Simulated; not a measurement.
# V_O in SnO2 (P4_2/mnm): charge-transition levels and formation energies, part 2 of 2

Charge states of V_O in SnO2 (P4_2/mnm), set against the band edges. Model: a cell of 72 host atoms with 1 O taken out.

Place-levels on PBEsol runs: charge-transition levels and formation energies with image-charge correction and potential alignment at the atomic sites; PAW set soft_1.

So far: The starting structure; The runs of each charge state; place-levels, PBEsol.

**3. place-levels, PBEsol (continued)**

Levels between the charges placed, in eV above the valence top:

```csv
,gap (eV),(+2/+1),(+1/0),(0/−1)
PBEsol,0.92,1.07,1.15,0.95
```

Corrections by state:

| charge | moment (μB) | image terms and alignment (eV) | band filling (eV) | ε used | over the lowest of its charge, as the program ranks them, band filling apart (eV) |
| --- | --- | --- | --- | --- | --- |
| +2 | 0.0 | 0.394 | - | principal values (10.41, 13.48, 13.48) | 0.000 |
| +1 | 1.0 | 0.074 | - | principal values (10.41, 13.48, 13.48) | 0.000 |
| 0 | 0.0 | 0.000 | - | - | 0.000 |
| −1 | 1.0 | 0.161 | -1.446 | principal values (10.41, 13.48, 13.48) | 0.000 |

The charged structures listed were also run neutral, and place-levels reads from each pair, by the potential or the spins, how wide the charge is by which they differ; that can be the carrier of either run.

```
charge  rms radius (Å)  spread where it is widest against the cell (Å)  wide from (Å)  reading
    +2             4.6                                            2.72           1.67     wide
    +1             4.3                                            2.56           1.67     wide
    −1             6.2                                            3.64           1.67     wide
```

The neutral runs of these pairs need not share the spin of the lowest neutral state, and very wide values only mean spread over the cell.

From the program's caveats on the states, each cut to its opening words:

- charge +2: it parts from the run at its places by a charge that spreads by about 2.7 Å along one vector (1.7 Å or more is wide), by its potential at epsilon [4.6, 4.6, [...]
- charge +2: its displacements don't fall off away from the defect: farther atoms stand 0.048 Å off the host's places
- charge +1 (1 μB): it parts from the run at its places by a charge that spreads by about 2.6 Å along one vector (1.7 Å or more is wide), by its potential at epsilon [4.6, 4.6, [...]
- charge +1 (1 μB): its displacements don't fall off away from the defect: farther atoms stand 0.029 Å off the host's places
- charge 0: its displacements don't fall off away from the defect: farther atoms stand 0.012 Å off the host's places
- charge −1 (1 μB): it parts from the run at its places by a charge that spreads by about 3.6 Å along one vector (1.7 Å or more is wide), by its potential at epsilon [4.6, 4.6, [...]
- charge −1 (1 μB): a band-filling correction moves a carrier to the host's band edge, which changes its energy by -1.446 eV
- charge −1 (1 μB): its displacements don't fall off away from the defect: farther atoms stand 0.017 Å off the host's places
- charge −1 (1 μB): its moments are held at its close (magnetization.spin_locking), by a field of 0.017 eV a Bohr magneton, and its energy and levels are of the state that this [...]

Formation energies (eV), elemental references (Δμ(O) = 0.00 eV):

```
charge  Fermi level at the valence top  at the conduction bottom
    +2                            1.77                      3.62
    +1                            2.84                      3.76
     0                            3.99                      3.99
    −1                            4.94                      4.02
```

**4. Effect of the sampling**

The relaxations' own energies give the levels at their sampling, for comparison.

levels.relax_mesh.yaml reads:

```yaml
host:
  run: host.relax.run
states: [qm1_M1.relax.run, q0.relax.run, qp1_M1.relax.run, qp2.relax.run]
chemical_potentials:
  O:
    energy: -558.291301
    dataset: <sha256 of the dataset>
```

Started as:

```sh
> dft place-levels levels.relax_mesh.yaml -- --threads 4 --pin off --max-ram 15073MiB
```

What it wrote:

```text
(+2/+1) 1.079 eV above the valence edge, in the conduction band; not on the lower envelope
(+1/0) 1.157 eV above the valence edge, in the conduction band; not on the lower envelope
[...]
formation energy of charge +2: +1.772 eV with the Fermi level at the valence edge
formation energy of charge +1: +2.851 eV with the Fermi level at the valence edge
formation energy of charge 0: +4.008 eV with the Fermi level at the valence edge
formation energy of charge -1: +4.959 eV with the Fermi level at the valence edge
  edges by pbesol, gap 0.924 eV; the host is sampled to repeats of 13.49 Å
[... the lines on each state left out ...]
```

Wall time 0.11 s (4 threads of Arm Neoverse V2, shared host).

Levels between neighbouring charges, in eV above the valence top:

```csv
,gap (eV),(+2/+1),(+1/0),(0/−1)
"one point at (¼, ¼, ¼)",0.92,1.08,1.16,0.95
a 2×2×2 shifted mesh,0.92,1.07,1.15,0.95
```

Going from one point at (¼, ¼, ¼) to a 2×2×2 shifted mesh moves the levels that carry no band-filling term by up to 0.01 eV and formation energies against the elements by up to 0.02 eV; band-filling terms, which differ between samplings, are in these energies.

**5. A changed set-up**

In this try the input is made faulty on purpose, to show what that does.

A choice is tested by changing it alone.

levels.try1.yaml is levels.point.yaml with these lines changed:

```diff
-static_epsilon: [13.48, 13.48, 10.41]
+static_epsilon: [4.6, 4.6, 4.91]
```

Started as:

```sh
> dft place-levels levels.try1.yaml -- --threads 4 --pin off --max-ram 15073MiB
```

What it wrote:

```text
(+2/+1) 0.506 eV above the valence edge, 0.419 eV under the conduction edge
(+1/0) 0.964 eV above the valence edge, in the conduction band; not on the lower envelope
[...]
formation energy of charge +2: +2.520 eV with the Fermi level at the valence edge
formation energy of charge +1: +3.025 eV with the Fermi level at the valence edge
formation energy of charge 0: +3.989 eV with the Fermi level at the valence edge
formation energy of charge -1: +4.940 eV with the Fermi level at the valence edge
vertical -1 to 0: no energy, since no alignment is typed
vertical +1 to 0: no energy, since no alignment is typed
vertical +2 to 0: no energy, since no alignment is typed
  edges by pbesol, gap 0.924 eV; the host is sampled to repeats of 26.98 Å
[... the lines on each state left out ...]
```

Wall time 0.36 s (4 threads of Arm Neoverse V2, shared host).

The change: the electronic dielectric constant for relaxed ions.

Levels in eV above the valence top; the changed ones are not the defect's:

|  | gap (eV) | (+2/+1) | (+1/0) | (0/−1) |
| --- | --- | --- | --- | --- |
| changed | 0.92 | 0.51 | 0.96 | 0.95 |
| as set up | 0.92 | 1.07 | 1.15 | 0.95 |

The largest shift is 0.56 eV, band-filling terms included.

**6. Summary of results**

```json
{"gap of the host": "0.92 eV (PBEsol)", "level (plus 2/plus 1)": "1.07 eV above the valence top, past the conduction bottom, not a change between lowest states", "level (plus 1/0)": "1.15 eV above the valence top, past the conduction bottom, not a change between lowest states", "level (0/minus 1)": "0.95 eV above the valence top, past the conduction bottom, not a change between lowest states (2.40 eV above the valence top without the band-filling term)", "lowest of the charges placed, just above the valence top (0.02 eV)": "+2", "lowest of the charges placed, just below the conduction bottom (0.02 eV)": "+2", "lowest formation energy at mid-gap of the charges run, elemental references": "2.69 eV"}
```

What this shows: Of the charges placed (−1, 0, +1 and +2), +2 is the lowest from 0.02 eV above the valence top to 0.02 eV below the conduction bottom, a gap of 0.92 eV. (+2/+1) lies 0.15 eV from a band edge, less than the doubt on such levels. Charges above +2 were not placed, so these runs say nothing of levels that involve them. States placed: +2 at 0 μB; +1 at 1 μB; 0 at 0 μB; −1 at 1 μB. Other spin states or structures, where not listed, weren't placed. The program finds carriers beyond a band edge of the host and adds a band-filling term at charge −1 (-1.45 eV); steps to such a charge show no bound level, and a defect level inside a band would be read the same way. Going from one point at (¼, ¼, ¼) to a 2×2×2 shifted mesh moves the levels that carry no band-filling term by up to 0.01 eV and formation energies against the elements by up to 0.02 eV; band-filling terms, which differ between samplings, are in these energies. Limits: PBEsol makes the gap too small and tends to spread out bound carriers; where a gas molecule sets a chemical potential or the host's formation energy, its binding is uncorrected; spin–orbit coupling, which can matter with heavy atoms, is left out; force components of up to 0.10 eV/Å remain in a run at the final settings.

Comparison with the measured values:

```
                             quantity  measured           PBEsol
band gap (least gap of the host) (eV)       3.6  0.92 (-2.68 eV)
```

Measured values from pmc:11656248 (2024).

How well it matches: The band gap is off by -2.68 eV. Local and semilocal functionals usually give gaps below the measured ones. Spin-orbit coupling, left out here, can change the gap with such heavy elements. Zero-point and thermal motion shift the measured gap.

[Logs are printed without paths, hosts, clocks, repeated set-up lines and the standing remarks that a program may print on its own settings, such as how far it seeks lower states.]

[Hosts, paths, dates, database ids (printed as entryN), source tags and the programs' standing remarks are cut or masked in the printed files.]

[Where a table of states has a column of steps, it counts the stored structures, which are thinned; the runs took as many ionic steps or more.]

[A defect's name tells the site on which it was built; relaxed atoms can leave that site.]

[For some hosts the program warned that the k-mesh of the response run may be too coarse for force constants and the static dielectric constant; such warnings are not shown here.]
